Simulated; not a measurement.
**Hyperfine shifts in K2NaCrF6 from spin-polarised DFT**

How far does Cr shift the 23Na, 19F and 39K resonances of K2NaCrF6 at 340 K?

Main program and level: unnamed code; DFT, PBEsol+U, plane-wave PAW, default files (PAW set soft_2), collinear spin, scalar-relativistic.

## (1) Set-up

Symmetry: Fm-3m, No. 225, cubic system. Conventional cell: a = 8.275 Å, b = 8.275 Å, c = 8.275 Å, α = 90.00°, β = 90.00°, γ = 90.00°. Nearest to Cr lie 6 F at 1.91 Å. Nearest to K lie 12 F at 2.93 Å. Nearest to Na lie 6 F at 2.22 Å. Nearest to F lie 1 Cr at 1.91 Å and 1 Na at 2.22 Å and 4 K at 2.93 Å. Farther neighbours and most contacts between anions are not listed.

The cell is an entry of the Crystallography Open Database; it need not be the form that is stable at ambient conditions. The run's cell holds 20 atoms, a multiple of the primitive cell, so that one ion can be reversed against another. The atoms were relaxed beforehand at this level of theory at fixed cell, with all moments parallel.

## (2) The ferromagnetic state

The hyperfine field is read from the state with all Cr moments parallel, which stands for the saturated paramagnet. A Hubbard U holds the open shell closer to the ion than the plain functional does, which changes how much spin reaches the ligands.

input.yaml

```yaml
crystal:
  lattice:
    - [0.0, 8.275, 8.275]
    - [4.1375, 0.0, 4.1375]
    - [4.1375, 4.1375, 0.0]
  atoms:
    - { symbol: Cr, position: [0.0, 0.0, 0.0], spin: 3.0 }
    - { symbol: Cr, position: [0.5, 0.0, 0.0], spin: 3.0 }
    - { symbol: K, position: [0.3749999632, 0.7500000246, 0.7500000246] }
    - { symbol: K, position: [0.8749999632, 0.7500000246, 0.7500000246] }
    - { symbol: K, position: [0.1250000368, 0.2499999754, 0.2499999754] }
    - { symbol: K, position: [0.6250000368, 0.2499999754, 0.2499999754] }
    - { symbol: Na, position: [0.25, 0.5, 0.5] }
    - { symbol: Na, position: [0.75, 0.5, 0.5] }
    - { symbol: F, position: [0.3843632991, 0.768726992, 0.2312732048] }
    - { symbol: F, position: [0.8843632991, 0.768726992, 0.2312732048] }
    - { symbol: F, position: [0.1156367009, 0.231273008, 0.7687267952] }
    - { symbol: F, position: [0.6156367009, 0.231273008, 0.7687267952] }
    - { symbol: F, position: [0.3843632991, 0.2312732048, 0.768726992] }
    - { symbol: F, position: [0.8843632991, 0.2312732048, 0.768726992] }
    - { symbol: F, position: [0.1156367009, 0.7687267952, 0.7687267952] }
    - { symbol: F, position: [0.6156367009, 0.7687267952, 0.7687267952] }
    - { symbol: F, position: [0.1156367009, 0.7687267952, 0.231273008] }
    - { symbol: F, position: [0.6156367009, 0.7687267952, 0.231273008] }
    - { symbol: F, position: [0.3843632991, 0.2312732048, 0.2312732048] }
    - { symbol: F, position: [0.8843632991, 0.2312732048, 0.2312732048] }
magnetization:
  spin_polarized: true
kpoints:
  mp_grid: { grid: [5, 5, 5] }
scf:
  lower_state_search: "off"
  occupations: { method: fermi_dirac, width: 0.02 }
hamiltonian:
  xc: pbesol
  hubbard: [{ species: Cr, l: d, u_eff: 3.7 }]
output:
  efg:
    contact_densities: true
    quadrupole_moments_barn: { Cr: -0.15, K: 0.0603, Na: 0.104 }
  forces: false
  write_density: true
  write_potential: true
  elf: true
  volumetric_format: npy
```

Started as:

```sh
> dft run input.yaml --threads 4 --pin off --max-ram 16384MiB --backend cpu --events-out ev --progress --plain --runs-dir out
```

Numbers of over 12 decimals in the logs are rounded to 6 here.

The program printed:

```text
[a pick of lines, long numbers rounded; other set-up, energy and force rows are left out]
Functional definition: PBEsol
Crystal: 20 atoms, lattice volume = 283.318 Å³
Basis set: ecut = 420 eV, 5521 PW (Γ)
Symmetry: 24 space group operations
Magnetic group: BNS 225.116 (UNI 1618), of the structure as read, at distance tolerance 6.6e-5 Å
k-points: 19 of 125
Functional: x = pbesol(κ = 0.804, μ = 0.123457), c = pbesol(β = 0.046)
SCF iter   1: F=—  HF=-25354.957739 eV  |F-HF|=—  |Δ(HF+E_count)|=         —  Δρ=1.07e-1 (↑1.07e-1 ↓7.82e-2)  dr2=7.33e1  dr2_m=2.15e0  M=6.000 μB ∫|m|=7.506 μB  β_m=0.30  ethr=3.10e-3  ⟨swp⟩=6.6  Hψ=15748  notcnv=0  defer=116
preconditioner: auto → Resta (q_TF=auto, 2.496 Å⁻¹)  ε∞=4.3  [insulator: Δε(μ)=1.412 eV  Ē_g=13.659 eV  σ=0.020 eV  W_gap=1.00  n_scr=66 (ndim 8)  ℏωp=24.8 eV  f_vac=0.000  D(μ)=0.00/eV (n_scr^D=0)  ε∞_Penn≈4.3]
SCF iter   2: F=—  HF=-25340.339169 eV  |F-HF|=—  |Δ(HF+E_count)|=    1.46e1  Δρ=3.15e-2 (↑3.15e-2 ↓2.87e-2)  dr2=1.04e1  dr2_m=4.92e-1  M=6.000 μB ∫|m|=6.773 μB  β_m=0.30  ethr=3.10e-3  ⟨swp⟩=3.1  Hψ=8231  notcnv=0  defer=651
SCF iter   3: F=—  HF=-25339.359267 eV  |F-HF|=—  |Δ(HF+E_count)|=   9.80e-1  Δρ=2.12e-2 (↑2.12e-2 ↓1.91e-2)  dr2=5.14e0  dr2_m=2.57e-1  M=6.000 μB ∫|m|=6.686 μB  β_m=0.63  ethr=3.10e-3  ⟨swp⟩=3.2  Hψ=6808  notcnv=0  defer=652
SCF iter   4: F=—  HF=-25338.739001 eV  |F-HF|=—  |Δ(HF+E_count)|=   6.20e-1  Δρ=7.95e-3 (↑6.95e-3 ↓7.95e-3)  dr2=5.41e-1  dr2_m=4.97e-3  M=6.000 μB ∫|m|=6.489 μB  β_m=0.62  ethr=3.10e-3  ⟨swp⟩=2.8  Hψ=8281  notcnv=0  defer=618
SCF iter   5: F=—  HF=-25338.607557 eV  |F-HF|=—  |Δ(HF+E_count)|=   1.31e-1  Δρ=4.02e-3 (↑4.02e-3 ↓2.52e-3)  dr2=1.11e-1  dr2_m=5.20e-3  M=6.000 μB ∫|m|=6.411 μB  β_m=0.67  ethr=3.26e-4  ⟨swp⟩=2.7  Hψ=6139  notcnv=0  defer=598
SCF iter   6: F=—  HF=-25338.597950 eV  |F-HF|=—  |Δ(HF+E_count)|=   9.61e-3  Δρ=1.54e-3 (↑1.40e-3 ↓1.54e-3)  dr2=1.86e-2  dr2_m=3.31e-4  M=6.000 μB ∫|m|=6.399 μB  β_m=0.68  ethr=6.66e-5  ⟨swp⟩=3.1  Hψ=6763  notcnv=0  defer=594
SCF iter   7: F=—  HF=-25338.600454 eV  |F-HF|=—  |Δ(HF+E_count)|=   2.50e-3  Δρ=3.64e-4 (↑3.42e-4 ↓3.64e-4)  dr2=1.23e-3  dr2_m=3.48e-5  M=6.000 μB ∫|m|=6.388 μB  β_m=0.82  ethr=1.12e-5  ⟨swp⟩=2.3  Hψ=7327  notcnv=0  defer=594
SCF iter   8: F=—  HF=-25338.601340 eV  |F-HF|=—  |Δ(HF+E_count)|=   8.86e-4  Δρ=7.16e-5 (↑7.09e-5 ↓7.16e-5)  dr2=3.96e-5  dr2_m=3.61e-7  M=6.000 μB ∫|m|=6.387 μB  β_m=0.81  ethr=7.39e-7  ⟨swp⟩=2.0  Hψ=6216  notcnv=0  defer=594
SCF iter   9: F=—  HF=-25338.601779 eV  |F-HF|=—  |Δ(HF+E_count)|=   4.39e-4  Δρ=3.41e-5 (↑3.41e-5 ↓3.34e-5)  dr2=9.37e-6  dr2_m=6.23e-8  M=6.000 μB ∫|m|=6.386 μB  β_m=0.91  ethr=2.39e-8  ⟨swp⟩=2.0  Hψ=6743  notcnv=0  defer=594
SCF iter  10: F=—  HF=-25338.601788 eV  |F-HF|=—  |Δ(HF+E_count)|=   8.86e-6  Δρ=6.69e-6 (↑6.56e-6 ↓6.69e-6)  dr2=5.19e-7  dr2_m=7.95e-9  M=6.000 μB ∫|m|=6.387 μB  β_m=0.93  ethr=5.64e-9  ⟨swp⟩=2.0  Hψ=6293  notcnv=0  defer=594
SCF iter  11: F=-25338.601789 eV  HF=-25338.601789 eV  |F-HF|=5.02e-9  |Δ(HF+E_count)|=   6.28e-7  Δρ=2.85e-6 (↑2.85e-6 ↓1.83e-6)  dr2=6.69e-8  dr2_m=1.16e-9  M=6.000 μB ∫|m|=6.387 μB  ethr=6.02e-11  ⟨swp⟩=12.5  Hψ=19943  notcnv=0
SCF 1 converged in 11 iterations: F = -25338.601789 eV  dr2 = 6.69e-8
SCF converged after 11 iterations
Magnetization: 6.0000 μB (86.0000 up, 80.0000 down)
Absolute magnetization: 6.4081 μB (∫|ρ↑−ρ↓|, with the PAW one-centre terms)
Per-site moments (μB) at R_I (Å): [(2.395859, 0.789437), (2.395859, 0.789437), (0.000735984, 1.208524), (0.000735984, 1.208524), (0.000735984, 1.208524), (0.000735984, 1.208524), (-0.0012906, 0.917282), (-0.0012906, 0.917282), (0.0042726, 0.789437), (0.0042726, 0.789437), (0.0042726, 0.789437), (0.0042726, 0.789437), (0.0042726, 0.789437), (0.0042726, 0.789437), (0.0042726, 0.789437), (0.0042726, 0.789437), (0.0042726, 0.789437), (0.0042726, 0.789437), (0.0042726, 0.789437), (0.0042726, 0.789437)]
Free energy (F): -25338.601789 eV
Fermi energy:    5.615767 eV
--- PAW observables at the nuclei: V_zz in 10²¹ V/m², potentials from the cell's mean, atoms counted from 1 ---
  atom   1  Cr V_zz =    +0.000126   η = 0.0000   by run symmetry: allowed   C_q = -0.0005 MHz
            electrostatic potential = -2852.321703 V   contact ρ = 76138.884598 e/Å³   contact ρ_s (e/Å³): all electrons -2.781434, valence +2.979889
  atom   2  Cr V_zz =    +0.000126   η = 0.0000   by run symmetry: allowed   C_q = -0.0005 MHz
            electrostatic potential = -2852.321703 V   contact ρ = 76138.884598 e/Å³   contact ρ_s (e/Å³): all electrons -2.781434, valence +2.979889
  atom   3  K  V_zz =    -0.000046   η = 0.0000   by run symmetry: allowed   C_q = -0.0001 MHz
            electrostatic potential = -2064.711554 V   contact ρ = 34664.739953 e/Å³   contact ρ_s (e/Å³): all electrons +0.009391, valence +0.009436
  atom   4  K  V_zz =    -0.000046   η = 0.0000   by run symmetry: allowed   C_q = -0.0001 MHz
            electrostatic potential = -2064.711554 V   contact ρ = 34664.739953 e/Å³   contact ρ_s (e/Å³): all electrons +0.009391, valence +0.009436
  atom   5  K  V_zz =    -0.000046   η = 0.0000   by run symmetry: allowed   C_q = -0.0001 MHz
            electrostatic potential = -2064.711554 V   contact ρ = 34664.739953 e/Å³   contact ρ_s (e/Å³): all electrons +0.009391, valence +0.009436
  atom   6  K  V_zz =    -0.000046   η = 0.0000   by run symmetry: allowed   C_q = -0.0001 MHz
            electrostatic potential = -2064.711554 V   contact ρ = 34664.739953 e/Å³   contact ρ_s (e/Å³): all electrons +0.009391, valence +0.009436
  atom   7  Na V_zz =    +0.000058   η = 0.0000   by run symmetry: allowed   C_q = +0.0001 MHz
            electrostatic potential = -978.262375 V   contact ρ = 5875.906563 e/Å³   contact ρ_s (e/Å³): all electrons -0.044265, valence -0.044463
  atom   8  Na V_zz =    +0.000058   η = 0.0000   by run symmetry: allowed   C_q = +0.0001 MHz
            electrostatic potential = -978.262375 V   contact ρ = 5875.906563 e/Å³   contact ρ_s (e/Å³): all electrons -0.044265, valence -0.044463
  atom   9  F  V_zz =    +7.874248   η = 0.0001   by run symmetry: allowed
            electrostatic potential = -735.911781 V   contact ρ = 3108.947314 e/Å³   contact ρ_s (e/Å³): all electrons -0.042587, valence -0.036771
  atom  10  F  V_zz =    +7.874248   η = 0.0001   by run symmetry: allowed
            electrostatic potential = -735.911781 V   contact ρ = 3108.947314 e/Å³   contact ρ_s (e/Å³): all electrons -0.042587, valence -0.036771
  atom  11  F  V_zz =    +7.874248   η = 0.0001   by run symmetry: allowed
            electrostatic potential = -735.911781 V   contact ρ = 3108.947314 e/Å³   contact ρ_s (e/Å³): all electrons -0.042587, valence -0.036771
  atom  12  F  V_zz =    +7.874248   η = 0.0001   by run symmetry: allowed
            electrostatic potential = -735.911781 V   contact ρ = 3108.947314 e/Å³   contact ρ_s (e/Å³): all electrons -0.042587, valence -0.036771
  atom  13  F  V_zz =    +7.874248   η = 0.0001   by run symmetry: allowed
            electrostatic potential = -735.911781 V   contact ρ = 3108.947314 e/Å³   contact ρ_s (e/Å³): all electrons -0.042587, valence -0.036771
  atom  14  F  V_zz =    +7.874248   η = 0.0001   by run symmetry: allowed
            electrostatic potential = -735.911781 V   contact ρ = 3108.947314 e/Å³   contact ρ_s (e/Å³): all electrons -0.042587, valence -0.036771
  atom  15  F  V_zz =    +7.874248   η = 0.0001   by run symmetry: allowed
            electrostatic potential = -735.911781 V   contact ρ = 3108.947314 e/Å³   contact ρ_s (e/Å³): all electrons -0.042587, valence -0.036771
  atom  16  F  V_zz =    +7.874248   η = 0.0001   by run symmetry: allowed
            electrostatic potential = -735.911781 V   contact ρ = 3108.947314 e/Å³   contact ρ_s (e/Å³): all electrons -0.042587, valence -0.036771
  atom  17  F  V_zz =    +7.874248   η = 0.0001   by run symmetry: allowed
            electrostatic potential = -735.911781 V   contact ρ = 3108.947314 e/Å³   contact ρ_s (e/Å³): all electrons -0.042587, valence -0.036771
  atom  18  F  V_zz =    +7.874248   η = 0.0001   by run symmetry: allowed
            electrostatic potential = -735.911781 V   contact ρ = 3108.947314 e/Å³   contact ρ_s (e/Å³): all electrons -0.042587, valence -0.036771
  atom  19  F  V_zz =    +7.874248   η = 0.0001   by run symmetry: allowed
            electrostatic potential = -735.911781 V   contact ρ = 3108.947314 e/Å³   contact ρ_s (e/Å³): all electrons -0.042587, valence -0.036771
  atom  20  F  V_zz =    +7.874248   η = 0.0001   by run symmetry: allowed
            electrostatic potential = -735.911781 V   contact ρ = 3108.947314 e/Å³   contact ρ_s (e/Å³): all electrons -0.042587, valence -0.036771
--- Band table (eV; the first three rows and the last of 38) ---
  k-point 0 ↑: bands = ["-68.0452", "-68.0452", "-44.3883", "-44.3883", "-39.4975", "-39.4975", "-39.4975", "-39.4975", "-39.4975", "-39.4975", "-23.6587", "-23.6441", "-23.6385", "-23.6237", "-17.9320", "-17.8790", "-17.5256", "-17.5256", "-17.5256", "-17.5232", "-17.5232", "-17.4526", "-17.3375", "-17.3375", "-17.3339", "-17.3339", "-16.3853", "-16.3286", "-16.3286", "-16.3277", "-16.3277", "-16.3277", "-7.3470", " [...]
  k-point 1 ↑: bands = ["-68.0452", "-68.0452", "-44.3883", "-44.3881", "-39.4975", "-39.4975", "-39.4975", "-39.4975", "-39.4975", "-39.4975", "-23.6546", "-23.6440", "-23.6385", "-23.6279", "-17.9013", "-17.8989", "-17.5280", "-17.5262", "-17.5249", "-17.5249", "-17.4994", "-17.4586", "-17.3833", "-17.3351", "-17.3351", "-17.3350", "-16.3639", "-16.3471", "-16.3282", "-16.3280", "-16.3280", "-16.3278", "-7.3237", " [...]
  k-point 2 ↑: bands = ["-68.0452", "-68.0452", "-44.3883", "-44.3878", "-39.4975", "-39.4975", "-39.4975", "-39.4975", "-39.4975", "-39.4975", "-23.6464", "-23.6436", "-23.6388", "-23.6362", "-17.9274", "-17.8346", "-17.5360", "-17.5313", "-17.5235", "-17.5235", "-17.5152", "-17.4593", "-17.4241", "-17.3371", "-17.3371", "-17.3308", "-16.3796", "-16.3322", "-16.3285", "-16.3285", "-16.3276", "-16.3265", "-7.2727", " [...]
  k-point 18 ↓: bands = ["-65.0109", "-65.0109", "-44.3897", "-44.3895", "-36.5343", "-36.5343", "-36.5343", "-36.5343", "-36.5343", "-36.5343", "-23.6453", "-23.6372", "-23.6331", "-23.6277", "-17.8655", "-17.8497", "-17.5074", "-17.5072", "-17.5068", "-17.5040", "-17.4483", "-17.4301", "-17.3929", "-17.3455", "-17.3076", "-17.3071", "-16.3550", "-16.3510", "-16.3255", "-16.3253", "-16.3252", "-16.3239", "-7.2755",  [...]
Occupation matrices written to <dir>
```

Elapsed: 28 s, on 4 threads of Arm Neoverse V2, shared host; peak memory 1.6 GiB; 1.8 min of CPU time.

The cell holds 6.00 μB on 2 Cr, so S = 1.50. The contact field is B = (2μ₀/3) μB ρ_s, 7.769 T for 1 e/Å³, and A_iso = γB/(2πS) sums over all ions. The valence part leaves out the polarisation of the shells that the files keep in the core (H has none; for Li and Na most or all inner electrons count as valence):

| site | atom | atoms in cell | links to Cr | field (T) | valence part (T) | A_iso (MHz) |
| --- | --- | --- | --- | --- | --- | --- |
| Na | 7 | 2 | 6 Cr through links of 180° (6) | -0.344 | -0.345 | -2.58 |
| F | 9 | 12 | bonded to 1 Cr at 1.91 Å | -0.331 | -0.286 | -8.84 |
| K | 3 | 4 | 4 Cr through links of 93° (12) | 0.0730 | 0.0733 | 0.0968 |

Spin density in the ac plane at fractional y = 0.231, with atoms of K and F within 0.2 Å of it.

Ten even steps from '0' (-4.17 × 1e-2 e/Å³) to '9' (9.17 × 1e-2 e/Å³), each cell a mean:
```
533333333333358974333333333334699
632333333333236984223333333332479
530253333335303564205433333360146
431142333333312344203333333332124
333352233332254333335423333324533
333333333333333333333333333333333
333333333333333333333333333333333
333333333333333333333333333333333
333333333333333333333333333333333
333333333332333333333333333323333
333333333333233333333333333323333
333333333334454333333333333454533
333333333333313333333333333341333
333333333333202233333333333321023
333333333333333333333333333333333
433333333333456643333333333334565
```
Columns run along a (11.7 Å), rows up along c (5.9 Å). Atoms in or near the plane, at fractional coordinates: K at (0.13, 0.25), K at (0.63, 0.25), F at (0.12, 0.77), F at (0.62, 0.77), F at (0.38, 0.77), F at (0.88, 0.77), F at (0.38, 0.23), F at (0.88, 0.23).

(Continued in part 2 of 2.)

[Logs are printed without paths, hosts, clocks, repeated set-up lines and the standing remarks that a program may print on its own settings, such as how far it seeks lower states.]

[Hosts, paths, dates, database ids (printed as entryN), source tags and the programs' standing remarks are cut or masked in the printed files.]
